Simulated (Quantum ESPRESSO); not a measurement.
## Monolayer T-SnS2, strain +2 %: surface electronic structure

How far below the vacuum do the levels of monolayer T-SnS2, strain +2 % lie, and where along the normal do they sit? Spin–orbit coupling is left out of the bands unless a step names it.

Program: Quantum ESPRESSO 7.5. Level of theory: DFT, PBEsol, plane waves, ultrasoft GBRV pseudopotentials, scalar-relativistic. Results are calculated unless marked as measured.

## 1. The starting structure

The cell holds 3 atoms: 2 S and 1 Sn. Its edges and angles: a = 3.712 Å, b = 3.712 Å, c = 17.934 Å, α = 90.0°, β = 90.0°, γ = 120.0°. It derives from SnS2. How the cell was made: sheets cut from a layered crystal; 1 sheet; biaxial strain (%): 2. Regions: L1, 1 atom (1 S); L2, 1 atom (1 Sn); L3, 1 atom (1 S). Vacuum lies along c.

## 2. Relaxing the atoms

The cut or typed positions aren't at rest, and spectra shift with geometry, so the relaxation comes first. A dispersion term is on.

relax.in reads:

```
&control
  calculation = 'relax'
  prefix = 'pes'
  outdir = './tmp'
  pseudo_dir = './pp'
  tprnfor = .true.
  nstep = 45
  forc_conv_thr = 0.00117
/
&system
  ibrav = 0
  nat = 3
  ntyp = 2
  ecutwfc = 40.0
  ecutrho = 200.0
  occupations = 'smearing'
  nbnd = 21
  smearing = 'fd'
  degauss = 0.00147
  vdw_corr = 'dft-d3'
  dftd3_version = 4
/
&electrons
  conv_thr = 1.8e-08
  mixing_beta = 0.3
  electron_maxstep = 120
  mixing_mode = 'local-TF'
/
&ions
/
ATOMIC_SPECIES
S 32.0600 s_pbesol_v1.4.uspp.F.UPF
Sn 118.7100 sn_pbesol_v1.4.uspp.F.UPF
CELL_PARAMETERS angstrom
 3.711780000 0.000000000 0.000000000
 -1.855890000 3.214495773 0.000000000
 0.000000000 0.000000000 17.934000000
ATOMIC_POSITIONS crystal
S 0.333333333 0.666666667 0.581799933
Sn 0.000000000 0.000000000 0.500000000
S 0.666666667 0.333333333 0.418200067
K_POINTS automatic
6 6 1 0 0 0
```

Started as:

```bash
> OMP_NUM_THREADS=1 mpirun -n 4 pw.x -nk 4 -in relax.in > relax.out
```

The program printed:

```text
Program PWSCF v.7.5 starts

     This program is part of the open-source Quantum ESPRESSO suite
     for quantum simulation of materials; please cite
         "P. Giannozzi et al., J. Phys.:Condens. Matter 21 395502 (2009);
         "P. Giannozzi et al., J. Phys.:Condens. Matter 29 465901 (2017);
         "P. Giannozzi et al., J. Chem. Phys. 152 154105 (2020);
          URL
     in publications or presentations arising from this work. More details at

     Parallel version (MPI & OpenMP), running on       4 processor cores
     Number of MPI processes:                 4
     Threads/MPI process:                     1

     MPI processes distributed on     1 nodes
     56611 MiB available memory on the printing compute node when the environment starts

     Current dimensions of program PWSCF are:
     Max number of different atomic species (ntypx) = 10
     Max number of k-points (npk) =  40000
     Max angular momentum in pseudopotentials (lmaxx) =  4
     Message from routine setup:
     using ibrav=0 with symmetry is DISCOURAGED, use correct ibrav instead

     K-points division:     npool     =       4
     Subspace diagonalization in iterative solution of the eigenvalue problem:
     a serial algorithm will be used

     G-vector sticks info
     --------------------
     sticks:   dense  smooth     PW     G-vecs:    dense   smooth      PW
     Sum         673     547    163                68961    49283    8121

     Using Slab Decomposition

     bravais-lattice index     =            0
     lattice parameter (alat)  =       7.0142  a.u.
     unit-cell volume          =    1444.0055 (a.u.)^3
     number of atoms/cell      =            3
     number of atomic types    =            2
     number of electrons       =        26.00
     number of Kohn-Sham states=           21
     kinetic-energy cutoff     =      40.0000  Ry
     charge density cutoff     =     200.0000  Ry
     scf convergence threshold =      1.8E-08
     mixing beta               =       0.3000
     number of iterations used =            8  local-TF  mixing
     energy convergence thresh.=      1.0E-04
     force convergence thresh. =      1.2E-03
     Exchange-correlation= SLA  PW   PSX  PSC
                           (   1   4  10   8   0   0   0)
     nstep                     =           45

     celldm(1)=   7.014248  celldm(2)=   0.000000  celldm(3)=   0.000000
     celldm(4)=   0.000000  celldm(5)=   0.000000  celldm(6)=   0.000000

     crystal axes: (cart. coord. in units of alat)
               a(1) = (   1.000000   0.000000   0.000000 )
               a(2) = (  -0.500000   0.866025   0.000000 )
               a(3) = (   0.000000   0.000000   4.831644 )

     reciprocal axes: (cart. coord. in units 2 pi/alat)
               b(1) = (  1.000000  0.577350 -0.000000 )
               b(2) = (  0.000000  1.154701  0.000000 )
               b(3) = (  0.000000 -0.000000  0.206969 )

     PseudoPot. # 1 for S  read from file:
     ./pp/s_pbesol_v1.4.uspp.F.UPF
     Pseudo is Ultrasoft + core correction, Zval =  6.0
     Generated by new atomic code, or converted to UPF format
     Using radial grid of  907 points,  6 beta functions with:
                l(1) =   0
                l(2) =   0
                l(3) =   1
                l(4) =   1
                l(5) =   2
                l(6) =   2
     Q(r) pseudized with  8 coefficients,  rinner =    1.300   1.300   1.300
                                                       1.300   1.300

     PseudoPot. # 2 for Sn read from file:
     ./pp/sn_pbesol_v1.4.uspp.F.UPF
     Pseudo is Ultrasoft + core correction, Zval = 14.0
     Generated by new atomic code, or converted to UPF format
     Using radial grid of  891 points,  6 beta functions with:
                l(1) =   0
                l(2) =   0
                l(3) =   1
                l(4) =   1
                l(5) =   2
                l(6) =   2
     Q(r) pseudized with  8 coefficients,  rinner =    1.350   1.350   1.350
                                                       1.350   1.350

     atomic species   valence    mass     pseudopotential
     S                 6.00    32.06000     S ( 1.00)
     Sn               14.00   118.71000     Sn( 1.00)

     12 Sym. Ops., with inversion, found

   Cartesian axes

     site n.     atom                  positions (alat units)
         1        S      tau(   1) = (  -0.0000000   0.5773503   2.8110502  )
         2        Sn     tau(   2) = (   0.0000000   0.0000000   2.4158221  )
         3        S      tau(   3) = (   0.5000000   0.2886751   2.0205939  )

     --------------------------------------------
     DFT-D3 Dispersion Correction (3-body terms):
     --------------------------------------------
       Reference C6 values for interpolation:

         atom   Coordination number   C6
         S          0.000           268.01
         S          0.995           261.99
         S          1.990           251.62
         Sn         0.000          1255.14
         Sn         0.951          1084.09
         Sn         1.950          1010.83
         Sn         2.926           818.29
         Sn         3.912           672.20

       Values used:

         atom   Coordination number  R0_AB[au]  C6      C8
         S          2.974            3.128    251.62  12327.26
         Sn         6.755            3.957    672.20  84369.06
         S          2.974            3.128    251.62  12327.26

         Molecular C6 ( Ry / a.u.^6 ) =      3319.24

     number of k points=     7  Fermi-Dirac smearing, width (Ry)=  0.0015
                       cart. coord. in units 2pi/alat
        k(    1) = (   0.0000000   0.0000000   0.0000000), wk =   0.0555556
        k(    2) = (   0.0000000   0.1924501   0.0000000), wk =   0.3333333
        k(    3) = (   0.0000000   0.3849002   0.0000000), wk =   0.3333333
        k(    4) = (   0.0000000  -0.5773503   0.0000000), wk =   0.1666667
        k(    5) = (   0.1666667   0.2886751   0.0000000), wk =   0.3333333
        k(    6) = (   0.1666667   0.4811252   0.0000000), wk =   0.6666667
        k(    7) = (   0.3333333   0.5773503   0.0000000), wk =   0.1111111

     Dense  grid:    68961 G-vectors     FFT dimensions: (  32,  32, 160)

     Smooth grid:    49283 G-vectors     FFT dimensions: (  30,  30, 144)

     Estimated max dynamical RAM per process >     105.68 MB

     Estimated total dynamical RAM >     372.21 MB

     Initial potential from superposition of free atoms

     starting charge      24.9999, renormalised to      26.0000

     negative rho (up, down):  1.635E-04 0.000E+00
[...]
one-electron contribution =    -750.05191777 Ry
     hartree contribution      =     381.47350279 Ry
     xc contribution           =     -59.29031817 Ry
     ewald contribution        =     220.84988078 Ry
     DFT-D3 Dispersion         =      -0.03798190 Ry

     convergence has been achieved in   8 iterations

[...]
Forces acting on atoms (cartesian axes, Ry/au):

     atom    1 type  1   force =     0.00000000    0.00000000   -0.00183581
     atom    2 type  2   force =     0.00000000   -0.00000000    0.00000000
     atom    3 type  1   force =     0.00000000    0.00000000    0.00183581

     Total force =     0.002596     Total SCF correction =     0.000004
     Energy error            =      8.9E-05 Ry
     Gradient error          =      1.8E-03 Ry/Bohr

     number of scf cycles    =   4
     number of bfgs steps    =   3

     energy             old  =    -207.0567449970 Ry
     energy             new  =    -207.0568342642 Ry

     CASE: energy            _new < energy            _old

     new trust radius        =       0.0088200292 bohr
     new conv_thr            =       0.0000000002 Ry

ATOMIC_POSITIONS (crystal)
S                0.3333333330        0.6666666670        0.5806220739
Sn               0.0000000000        0.0000000000        0.5000000000
S                0.6666666670        0.3333333330        0.4193779261

     XML data file
     NEW-OLD atomic charge density approx. for the potential

[...]
total cpu time spent up to now is       38.6 secs

     per-process dynamical memory:    58.8 Mb

     Self-consistent Calculation

     iteration #  1     ecut=    40.00 Ry     beta= 0.30
     Davidson diagonalization with overlap
     ethr =  1.00E-06,  avg # of iterations =  4.9

     Threshold (ethr) on eigenvalues was too large:
     Diagonalizing with lowered threshold

     Davidson diagonalization with overlap
     ethr =  1.18E-08,  avg # of iterations =  5.0

     negative rho (up, down):  4.427E-05 0.000E+00

     total cpu time spent up to now is       40.4 secs

     total energy              =    -207.05685101 Ry
     estimated scf accuracy    <       0.00000347 Ry

     iteration #  2     ecut=    40.00 Ry     beta= 0.30
     Davidson diagonalization with overlap
     ethr =  1.34E-08,  avg # of iterations =  1.0

     negative rho (up, down):  4.383E-05 0.000E+00

     total cpu time spent up to now is       41.4 secs

     total energy              =    -207.05685005 Ry
     estimated scf accuracy    <       0.00000214 Ry

     iteration #  3     ecut=    40.00 Ry     beta= 0.30
     Davidson diagonalization with overlap
     ethr =  8.24E-09,  avg # of iterations =  2.0

     negative rho (up, down):  4.431E-05 0.000E+00

     total cpu time spent up to now is       42.4 secs

     total energy              =    -207.05685038 Ry
     estimated scf accuracy    <       0.00000004 Ry

     iteration #  4     ecut=    40.00 Ry     beta= 0.30
     Davidson diagonalization with overlap
     ethr =  1.40E-10,  avg # of iterations =  3.3

     negative rho (up, down):  4.481E-05 0.000E+00

     total cpu time spent up to now is       43.5 secs

     total energy              =    -207.05685039 Ry
     estimated scf accuracy    <       0.00000001 Ry

     iteration #  5     ecut=    40.00 Ry     beta= 0.30
     Davidson diagonalization with overlap
     ethr =  5.13E-11,  avg # of iterations =  2.0

     negative rho (up, down):  4.486E-05 0.000E+00

     total cpu time spent up to now is       44.5 secs

     total energy              =    -207.05685039 Ry
     estimated scf accuracy    <          5.3E-10 Ry

     iteration #  6     ecut=    40.00 Ry     beta= 0.30
     Davidson diagonalization with overlap
     ethr =  2.03E-12,  avg # of iterations =  5.3

     negative rho (up, down):  4.487E-05 0.000E+00

     total cpu time spent up to now is       45.7 secs

     total energy              =    -207.05685039 Ry
     estimated scf accuracy    <          3.6E-10 Ry

     iteration #  7     ecut=    40.00 Ry     beta= 0.30
     Davidson diagonalization with overlap
     ethr =  1.40E-12,  avg # of iterations =  2.0

     negative rho (up, down):  4.454E-05 0.000E+00

     total cpu time spent up to now is       46.4 secs

     End of self-consistent calculation

          k = 0.0000 0.0000 0.0000 (  6123 PWs)   bands (ev):

[...]
2.5707   3.7463   3.9233   4.7696   6.0073

          k = 0.0000 0.1925 0.0000 (  6136 PWs)   bands (ev):

[...]
3.1792   4.1022   4.2984   5.2051   5.3374

          k = 0.0000 0.3849 0.0000 (  6182 PWs)   bands (ev):

[...]
3.8889   4.5012   5.1762   5.7006   6.2688

          k = 0.0000-0.5774 0.0000 (  6176 PWs)   bands (ev):

   -23.4310 -23.3337 -23.3294 -23.2725 -23.2623 -14.2247 -13.6617  -9.4050
    -6.9313  -5.0096  -4.5721  -3.0766  -2.9361  -1.1448   2.0220   3.6946
     3.8999   3.9861   6.8638   6.9681   7.2513

          k = 0.1667 0.2887 0.0000 (  6173 PWs)   bands (ev):

   -23.3931 -23.3449 -23.3112 -23.3041 -23.2789 -15.1855 -13.7258  -8.2384
    -5.7745  -5.3245  -3.9240  -3.4511  -2.9145   0.1334   2.7333   3.2907
     3.6489   4.5010   5.0294   5.4158   5.6610

          k = 0.1667 0.4811 0.0000 (  6186 PWs)   bands (ev):

   -23.4116 -23.3485 -23.3172 -23.2842 -23.2682 -14.3147 -13.5593  -9.2937
    -6.6097  -5.6647  -4.8162  -3.4384  -2.9291  -0.2529   3.0910   3.5091
     4.1169   4.4133   6.1456   6.6433   6.7543

          k = 0.3333 0.5774 0.0000 (  6195 PWs)   bands (ev):

   -23.3822 -23.3822 -23.2930 -23.2930 -23.2794 -13.7219 -13.7219  -9.6605
    -6.2057  -6.2057  -5.7549  -3.2062  -3.2062   0.0563   3.6315   3.6315
     4.7657   5.6701   6.3188   6.3188   6.7843

     the Fermi energy is    -2.2619 ev

!    total energy              =    -207.05685039 Ry
     estimated scf accuracy    <          7.8E-11 Ry
     smearing contrib. (-TS)   =      -0.00000000 Ry
     internal energy E=F+TS    =    -207.05685039 Ry

     The total energy is F=E-TS. E is the sum of the following terms:
     one-electron contribution =    -750.89393850 Ry
     hartree contribution      =     381.89249252 Ry
     xc contribution           =     -59.29530895 Ry
     ewald contribution        =     221.27791213 Ry
     DFT-D3 Dispersion         =      -0.03800759 Ry

     convergence has been achieved in   7 iterations

     negative rho (up, down):  4.454E-05 0.000E+00

     Forces acting on atoms (cartesian axes, Ry/au):

     atom    1 type  1   force =    -0.00000000   -0.00000000    0.00001355
     atom    2 type  2   force =     0.00000000    0.00000000    0.00000000
     atom    3 type  1   force =     0.00000000   -0.00000000   -0.00001355

     Total force =     0.000019     Total SCF correction =     0.000003
     SCF correction compared to forces is large: reduce conv_thr to get better values
     Energy error            =      1.6E-05 Ry
     Gradient error          =      1.4E-05 Ry/Bohr

     bfgs converged in   5 scf cycles and   4 bfgs steps
     (criteria: energy <  1.0E-04 Ry, force <  1.2E-03 Ry/Bohr)

     End of BFGS Geometry Optimization

     Final energy             =    -207.0568503922 Ry

     File ./tmp/pes.bfgs deleted, as requested
Begin final coordinates

ATOMIC_POSITIONS (crystal)
S                0.3333333330        0.6666666670        0.5806220739
Sn               0.0000000000        0.0000000000        0.5000000000
S                0.6666666670        0.3333333330        0.4193779261
End final coordinates

     XML data file, charge density, pseudopotentials, collected wavefunctions

     Called by init_run:

     Called by electrons:

     Called by c_bands:

     Called by *egterg:

     Called by h_psi:
                                        0.00s GPU  (     401 calls)

     General routines

     Parallel routines

=------------------------------------------------------------------------------=
   JOB DONE.
=------------------------------------------------------------------------------=
```

The job ended after 47 s (4 MPI ranks of Arm Neoverse V1, shared host; 3.1 min of CPU time).

The steps of the relaxation:

```
step  energy less that of the first step (eV)  largest force (eV/Å)
   1                                   0.0000                0.2132
   2                                  -0.0017                0.1692
   3                                  -0.0031                0.1204
   4                                  -0.0043                0.0472
   5                                  -0.0045                0.0003
```

The atoms that moved most (Å):

```
atom     dx     dy      dz  length
  S1  0.000  0.000  -0.021   0.021
  S3  0.000  0.000   0.021   0.021
```

The relaxed structure:

```xyz
3
Lattice="3.7118 0.0000 0.0000 -1.8559 3.2145 0.0000 0.0000 0.0000 17.9340" Properties=species:S:1:pos:R:3
S     0.0000    2.1430   10.4129
Sn    0.0000    0.0000    8.9670
S     1.8559    1.0715    7.5211
```

Numbers from this step:

```yaml
free_energy: -2817.1520 eV
fermi_energy: -2.262 eV
gap_on_the_k_mesh: 1.580 eV
```

The relaxation ends 1.5 meV an atom lower, with a largest force of 3.5e-4 eV/Å.

(Part 1 of 3 ends here.)

[Logs are printed without paths, hosts, clocks, repeated set-up lines and the standing remarks that a program may print on its own settings, such as how far it seeks lower states.]

[Hosts, paths, dates, database ids (printed as entryN), source tags and the programs' standing remarks are cut or masked in the printed files.]

[Maps of the electrostatic potential energy from the unnamed code leave out the sawtooth potential of an applied field or a dipole correction, so their vacuum need not be flat; work functions include it.]
